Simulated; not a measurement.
**K2MgF4 (I4/mmm): relaxation for a chemical potential**

Wanted: K2MgF4 (I4/mmm) at rest, in the settings of the defect cells.

Main program and level: unnamed code; plane-wave PAW DFT, PBEsol; relaxation of a reference phase for chemical potentials; PAW set soft_1.

## Step 1: The structure

It takes space group I4/mmm (No. 139, tetragonal). Conventional cell: a = 3.954 Å, b = 3.954 Å, c = 13.120 Å, α = 90.00°, β = 90.00°, γ = 90.00°. K has 9 F at 2.62 to 2.80 Å nearest. Nearest to Mg lie 6 F at 1.98 to 2.00 Å. Nearest to F lie 2 Mg at 1.98 Å and 4 K at 2.77 Å. Nearest to F lie 1 Mg at 2.00 Å and 5 K at 2.62 to 2.80 Å. Farther neighbours and most contacts between anions are not listed.

## Step 2: Reference phase

Cell and atoms are relaxed together, until forces and stress fall under their thresholds.

Contents of pbesol/input.yaml:

```yaml
crystal:
  lattice:
    - [-1.9767771, 1.9767771, 6.5601512]
    - [1.9767771, -1.9767771, 6.5601512]
    - [1.9767771, 1.9767771, -6.5601512]
  atoms:
    - { symbol: K, position: [0.6476623, 0.6476623, 0.0] }
    - { symbol: K, position: [0.3523377, 0.3523377, 0.0] }
    - { symbol: Mg, position: [0.0, 0.0, 0.0] }
    - { symbol: F, position: [0.5, 0.0, 0.5] }
    - { symbol: F, position: [0.0, 0.5, 0.5] }
    - { symbol: F, position: [0.84752808, 0.84752808, 0.0] }
    - { symbol: F, position: [0.15247192, 0.15247192, 0.0] }
basis:
  ecutwfc: 420
  xc_grid: 2
hamiltonian:
  xc: pbesol
  pseudopotentials: { kind: paw, paw: { folder: soft_1 }, xc_functional: pbe }
kpoints:
  mp_grid: { grid: [9, 9, 9] }
scf:
  occupations: { method: fermi_dirac, width: 0.01 }
  max_iter: 150
output:
  forces: true
  stress: true
relax:
  f_tol: 0.01
  max_steps: 60
  cell: {}
checkpoint:
  write: "../pbesol.run"
  compress: false
  write_wavefunctions: false
  write_every: 100000
```

The run is started by

```sh
> dft run input.yaml --threads 4 --pin off --max-ram 7536MiB --backend cpu --events-out ev --progress --plain --runs-dir out
```

Numbers of over 12 decimals in the logs are rounded to 6 here.

The program printed:

```text
[... repeated set-up lines and file paths are left out, and long positions are rounded to six places ...]
basis.fft_grid_basis auto: the FFT boxes are laid along the combinations [[1, 0, 1], [0, 1, 1], [0, 0, 1]] of the cell's own vectors, 3.954, 3.954 and 7.131 Å long. The dense box has 27×27×48 points. [...]
Engine: dft, aarch64-unknown-linux-gnu
Pseudopotentials: kind: paw
Pseudopotential: K, paw, valence charge 9, recommended cutoff 420 eV (normal), soft_1/K.paw
Pseudopotential: Mg, paw, valence charge 10, recommended cutoff 420 eV (normal), soft_1/Mg.paw
Pseudopotential: F, paw, valence charge 7, recommended cutoff 420 eV (normal), soft_1/F.paw
Functional definition: PBEsol
  exchange = pbesol_x
  correlation = pbesol_c
Crystal: 7 atoms, lattice volume = 102.539 Å³
Basis set: ecut = 420 eV, 2009 PW (Γ), FFT grids on a1+a3, a2+a3, a3, exchange–correlation on 54×54×96 points (8 copies of the dense FFT grid, shifted against one another)
Bands: 35, of which v1, the nominal top of the filled ones, is band 28 counted from 1 (27 counted from 0)
Symmetry: 16 space group operations
Space group: I4/mmm (ITA 139), of the structure as read, at distance tolerance 4.7e-5 Å
k-points: 75 of 729
Non-local potential: K, projectors of the file, l = 0: 3, l = 1: 2, l = 2: 2
Non-local potential: Mg, projectors of the file, l = 0: 3, l = 1: 2, l = 2: 1
Non-local potential: F, projectors of the file, l = 0: 2, l = 1: 2, l = 2: 1
PAW form: soft (Blöchl's): semilocal exchange-correlation on the pseudo side does not see the compensation charge
PAW frozen core: K, regenerated for the run's functional, and the local potential with it (the file was generated under x = pbe(κ = 0.804, μ = 0.219515), c = pbe(β = 0.066725))
PAW frozen core: Mg, regenerated for the run's functional, and the local potential with it (the file was generated under x = pbe(κ = 0.804, μ = 0.219515), c = pbe(β = 0.066725))
PAW frozen core: F, regenerated for the run's functional, and the local potential with it (the file was generated under x = pbe(κ = 0.804, μ = 0.219515), c = pbe(β = 0.066725))
PAW one-centre angular grid: K, 110 points (default); XC on 64 Gauss nodes
PAW one-centre angular grid: Mg, 110 points (default); XC on 64 Gauss nodes
PAW one-centre angular grid: F, 110 points (default); XC on 64 Gauss nodes
Initial density: superposition of atomic densities (chi_scale 0.1, normalization cell, long waves kept (reshape's long-wave potential 0.24 eV rms))
Initial wavefunctions: pseudopotential atomic-orbital guess
Functional: x = pbesol(κ = 0.804, μ = 0.123457), c = pbesol(β = 0.046)
SCF iter   1: F=—  HF=-8163.723691 eV  |F-HF|=—  |Δ(HF+E_count)|=         —  Δρ=1.65e-1  dr2=2.38e1  ethr=3.10e-3  ⟨swp⟩=7.9  Hψ=13452  notcnv=0
preconditioner: auto → Resta (q_TF=auto, 2.467 Å⁻¹)  ε∞=3.6  [insulator: Δε(μ)=2.570 eV  Ē_g=14.961 eV  σ=0.010 eV  W_gap=1.00  n_scr=32 (ndim 8)  ℏωp=24.3 eV  f_vac=0.016  D(μ)=0.00/eV (n_scr^D=0)  ε∞_Penn≈3.6]
SCF iter   2: F=—  HF=-8157.303918 eV  |F-HF|=—  |Δ(HF+E_count)|=    6.42e0  Δρ=5.87e-2  dr2=2.41e0  ethr=3.10e-3  ⟨swp⟩=4.1  Hψ=7176  notcnv=0  defer=163
SCF iter   3: F=—  HF=-8156.791451 eV  |F-HF|=—  |Δ(HF+E_count)|=   5.12e-1  Δρ=2.15e-2  dr2=6.25e-1  ethr=3.10e-3  ⟨swp⟩=2.3  Hψ=4207  notcnv=0  defer=163
SCF iter   4: F=—  HF=-8156.654157 eV  |F-HF|=—  |Δ(HF+E_count)|=   1.37e-1  Δρ=7.20e-3  dr2=6.53e-2  ethr=1.12e-3  ⟨swp⟩=3.7  Hψ=5106  notcnv=0  defer=162
SCF iter   5: F=—  HF=-8156.649967 eV  |F-HF|=—  |Δ(HF+E_count)|=   4.19e-3  Δρ=4.48e-3  dr2=1.18e-2  ethr=1.17e-4  ⟨swp⟩=4.0  Hψ=4821  notcnv=0  defer=162
SCF iter   6: F=—  HF=-8156.649031 eV  |F-HF|=—  |Δ(HF+E_count)|=   9.36e-4  Δρ=7.42e-4  dr2=3.95e-4  ethr=2.11e-5  ⟨swp⟩=2.7  Hψ=5300  notcnv=0  defer=160
SCF iter   7: F=—  HF=-8156.649623 eV  |F-HF|=—  |Δ(HF+E_count)|=   5.92e-4  Δρ=1.43e-4  dr2=1.62e-5  ethr=7.06e-7  ⟨swp⟩=3.0  Hψ=4862  notcnv=0  defer=160
SCF iter   8: F=—  HF=-8156.649359 eV  |F-HF|=—  |Δ(HF+E_count)|=   2.65e-4  Δρ=3.45e-5  dr2=1.36e-6  ethr=2.89e-8  ⟨swp⟩=2.0  Hψ=4780  notcnv=0  defer=160
SCF iter   9: F=—  HF=-8156.649362 eV  |F-HF|=—  |Δ(HF+E_count)|=   3.17e-6  Δρ=7.97e-6  dr2=1.10e-7  ethr=2.43e-9  ⟨swp⟩=2.0  Hψ=3836  notcnv=0  defer=160
SCF iter  10: F=-8156.649362 eV  HF=-8156.649362 eV  |F-HF|=3.33e-9  |Δ(HF+E_count)|=   1.85e-7  Δρ=1.91e-6  dr2=4.30e-9  ethr=1.79e-10  ⟨swp⟩=4.0  Hψ=8925  notcnv=0
SCF 1 converged in 10 iterations: F = -8156.649362 eV  dr2 = 4.30e-9
  greatest PAW one-centre occupation: 1.000 electrons in one spin orbital (limit 2), on the Mg atom at site 2 (counted from 0), in its partial waves of l = 0
relax step   1: F+E_penalty+E_count = -8156.64936194 eV  Δ(F+E_penalty+E_count) = +0.000e0 eV  max|allowed force component| = 5.485e-2 eV/Å  Δτ_max = 0.0000 Å  P = +0.491 GPa  Ω = 102.539 Å³  (10 SCF iters, dr2 threshold 1.00e-7 eV, accepted)
[... the SCF cycles and remarks between the steps are left out from here to the last step ...]
relax step   2: F+E_penalty+E_count = -8156.65009998 eV  Δ(F+E_penalty+E_count) = -7.380e-4 eV  max|allowed force component| = 2.233e-2 eV/Å  Δτ_max = 0.0036 Å  P = +0.279 GPa  Ω = 102.844 Å³  energy of the carried Pulay correction = -5.431e-4 eV  (5 SCF iters, dr2 threshold 7.00e-7 eV, accepted)
relax step   3: F+E_penalty+E_count = -8156.64952158 eV  Δ(F+E_penalty+E_count) = +5.784e-4 eV  max|allowed force component| = 2.867e-2 eV/Å  Δτ_max = 0.0064 Å  P = -0.086 GPa  Ω = 103.419 Å³  energy of the carried Pulay correction = -1.562e-3 eV  (5 SCF iters, dr2 threshold 3.26e-7 eV, accepted)
relax step   4: F+E_penalty+E_count = -8156.64994878 eV  Δ(F+E_penalty+E_count) = -4.272e-4 eV  max|allowed force component| = 9.365e-3 eV/Å  Δτ_max = 0.0066 Å  P = -0.015 GPa  Ω = 103.291 Å³  energy of the carried Pulay correction = -1.336e-3 eV  (6 SCF iters, dr2 threshold 5.14e-8 eV, accepted)
Initial wavefunctions: pseudopotential atomic-orbital guess (no wavefunctions were taken with the density)
iter 1 solved again at ethr=7.36e-8 eV; its pass at ethr=3.10e-3 eV (dr2=4.12e-5 eV) is discarded
SCF iter   1: F=—  HF=-8156.651496 eV  |F-HF|=—  |Δ(HF+E_count)|=         —  Δρ=1.25e-4  dr2=8.77e-7  ethr=7.36e-8  ⟨swp⟩=3.3  Hψ=20595  notcnv=0
SCF iter   2: F=—  HF=-8156.651390 eV  |F-HF|=—  |Δ(HF+E_count)|=   1.06e-4  Δρ=6.11e-5  dr2=2.50e-7  ethr=1.57e-9  ⟨swp⟩=2.0  Hψ=4726  notcnv=0
SCF iter   3: F=—  HF=-8156.651442 eV  |F-HF|=—  |Δ(HF+E_count)|=   5.22e-5  Δρ=2.34e-5  dr2=3.12e-8  ethr=4.46e-10  ⟨swp⟩=2.1  Hψ=3705  notcnv=0
SCF iter   4: F=—  HF=-8156.651450 eV  |F-HF|=—  |Δ(HF+E_count)|=   8.25e-6  Δρ=1.44e-6  dr2=8.94e-10  ethr=5.57e-11  ⟨swp⟩=2.0  Hψ=4363  notcnv=0
SCF iter   5: F=—  HF=-8156.651450 eV  |F-HF|=—  |Δ(HF+E_count)|=  5.91e-10  Δρ=4.48e-7  dr2=8.01e-11  ethr=1.60e-12  ⟨swp⟩=2.0  Hψ=4297  notcnv=0
SCF iter   6: F=-8156.651450 eV  HF=-8156.651450 eV  |F-HF|=4.46e-11  |Δ(HF+E_count)|=  7.15e-10  Δρ=1.32e-7  dr2=7.35e-12  ethr=1.00e-12  ⟨swp⟩=4.0  Hψ=8758  notcnv=0
SCF 5 converged in 6 iterations: F = -8156.651450 eV  dr2 = 7.35e-12
relax step   5: F+E_penalty+E_count = -8156.65145045 eV  Δ(F+E_penalty+E_count) = -1.502e-3 eV  max|allowed force component| = 9.373e-3 eV/Å  Δτ_max = 0.0000 Å  P = +0.015 GPa  Ω = 103.291 Å³  stress off target by 3.59e-2 GPa  SCF on the basis re-selected at this cell (its energy is not comparable with the rows above)  (6 SCF iters)
basis re-selected at this cell: Δ(F+E_penalty+E_count) = -1.502e-3 eV, ΔP = +0.031 GPa vs the last step (what re-selecting the basis moved, of the pressure what is left beyond the Pulay correction that the steps carried, after the strain that the cell walked [...]
SCF converged after 6 iterations
Free energy (F): -8156.651450 eV
Harris-Foulkes:  -8156.651450 eV  (|F-HF|=4.46e-11)
Internal energy: -8156.651450 eV  (E = F + TS)
E sigma→0 (E₀):  -8156.651450 eV
Fermi energy:    5.362287 eV
--- Per-component energies (eV) ---
  E_band       = -643.489619
  E_kinetic    = 1375.314357
  E_local      = -5504.189452  (includes V_loc(G=0)·N_el)
  E_nonlocal   = 571.998233
  E_hartree    = 2032.384235
  E_xc         = -601.381411
  E_vxc        = -759.531076  (∫ρ·V_xc dr)
  E_paw        = -2605.945647  (= ΣΔE_a)
  E_vpaw       = -391.852856  (= ΣTr[D̂ρ^β])
  E_aug_tail   = 0.002705  (compensation charges beyond the density's cutoff)
  E_ewald      = -3425.278874
  E_core_change = 0.444404  (= ΣΔE_core)
  E_smearing   = -0.000000  (= −TS)
  E_closure    = 0.000000  (closes the sum)
  Σ components = -8156.651450   (vs F -8156.651450, Δ=0.00e0)
--- Forces (eV/Å), atoms counted from 1 ---
  atom   1  K     -0.00000000    -0.00000000     0.00393664
  atom   2  K     -0.00000000    -0.00000000    -0.00393664
  atom   3  Mg    -0.00000000     0.00000000    -0.00000000
  atom   4  F      0.00000000     0.00000000     0.00000000
  atom   5  F      0.00000000     0.00000000     0.00000000
  atom   6  F      0.00000000     0.00000000     0.00937339
  atom   7  F     -0.00000000     0.00000000    -0.00937339
  max |Σ_I F_I| component: 1.73e-18 eV/Å
--- Stress (GPa, compression-positive) ---
        0.035881      -0.000000      -0.000000
       -0.000000       0.035881       0.000000
       -0.000000       0.000000      -0.026467
  P = ⅓ Tr σ = 0.0151 GPa (0.151 kbar)
--- Relaxed structure (4 steps of the walk, 4 accepted, 1 SCFs on fresh bases) ---
  F+E_penalty+E_count = -8156.65145045 eV   max|allowed force component| = 9.373e-3 eV/Å   (the final SCF, on the basis selected at the relaxed cell)
  cell:  # Å, volume = 103.2914 Å³
    - [-1.985735, 1.985735, 6.548799]
    - [1.985735, -1.985735, 6.548799]
    - [1.985735, 1.985735, -6.548799]
  atoms:
    - { symbol: K, position: [0.647451, 0.647451, 0] }
    - { symbol: K, position: [0.352549, 0.352549, 0] }
    - { symbol: Mg, position: [0, 0, 0] }
    - { symbol: F, position: [0.5, 0, 0.5] }
    - { symbol: F, position: [0, 0.5, 0.5] }
    - { symbol: F, position: [0.846958, 0.846958, 0] }
    - { symbol: F, position: [0.153042, 0.153042, 0] }
```

Run time: 19 s. Hardware: 4 threads of Arm Neoverse V1, shared host; peak memory 0.53 GiB; 72 s of CPU time.

Step by step:

| step | energy less that of the first step (eV) | largest force component (eV/Å) | pressure (GPa) | volume (Å³) |
| --- | --- | --- | --- | --- |
| 1 | 0.0000 | 0.0548 | 0.49 | 102.54 |
| 2 | -0.0007 | 0.0223 | 0.28 | 102.84 |
| 3 | -0.0002 | 0.0287 | -0.09 | 103.42 |
| 4 | -0.0006 | 0.0094 | -0.02 | 103.29 |
| 5* | -0.0021 | 0.0094 | 0.02 | 103.29 |

Relaxation steps marked * repeat the geometry before them on a plane-wave basis chosen anew for their cell, so energy and pressure can jump there.

The run keeps the 16 symmetry operations that it works with, so distortions that break them were not tested.

| conventional cell, symmetrised | before | after | change |
| --- | --- | --- | --- |
| a (Å) | 3.954 | 3.971 | +0.5 % |
| b (Å) | 3.954 | 3.971 | +0.5 % |
| c (Å) | 13.120 | 13.098 | -0.2 % |
| volume (Å³/atom) | 14.65 | 14.76 | +0.7 % |

Final coordinates:

```
K Mg F
1.0
    -1.98574    1.98574    6.54880
     1.98574   -1.98574    6.54880
     1.98574    1.98574   -6.54880
K Mg F
2 1 4
Direct
  0.64745 0.64745 0.00000
  0.35255 0.35255 0.00000
  0.00000 0.00000 0.00000
  0.50000 0.00000 0.50000
  0.00000 0.50000 0.50000
  0.84696 0.84696 0.00000
  0.15304 0.15304 0.00000
```

This step gave:

- energy per atom on the program's zero: -1165.2359 eV

The relaxation ends with a largest force component of 0.0094 eV/Å and a pressure of 0.02 GPa.

## Step 3: Outcome

```yaml
formation_energy_from_k_bcc_mg_hcp_and_f_f2_molecule: -3.133 eV/atom
volume_per_atom_start_and_end: 14.65 and 14.76 Å³
cell_vectors_at_the_end_lengths: 7.126, 7.126, 7.126 Å
```

What this shows: The cell grew by 0.7 % in volume. From the first step to the last the energy fell by 0.002 eV, across changes of basis, and the largest move was 0.007 Å (F7 and 1 other atom alike). The energy per atom is on the program's own zero and has a meaning only in differences between runs alike.

[Logs are printed without paths, hosts, clocks, repeated set-up lines and the standing remarks that a program may print on its own settings, such as how far it seeks lower states.]

[Elemental Th, Pa, Ac and Ra were run at their measured lattice, without relaxation.]

[Hosts, paths, dates, database ids (printed as entryN), source tags and the programs' standing remarks are cut or masked in the printed files.]
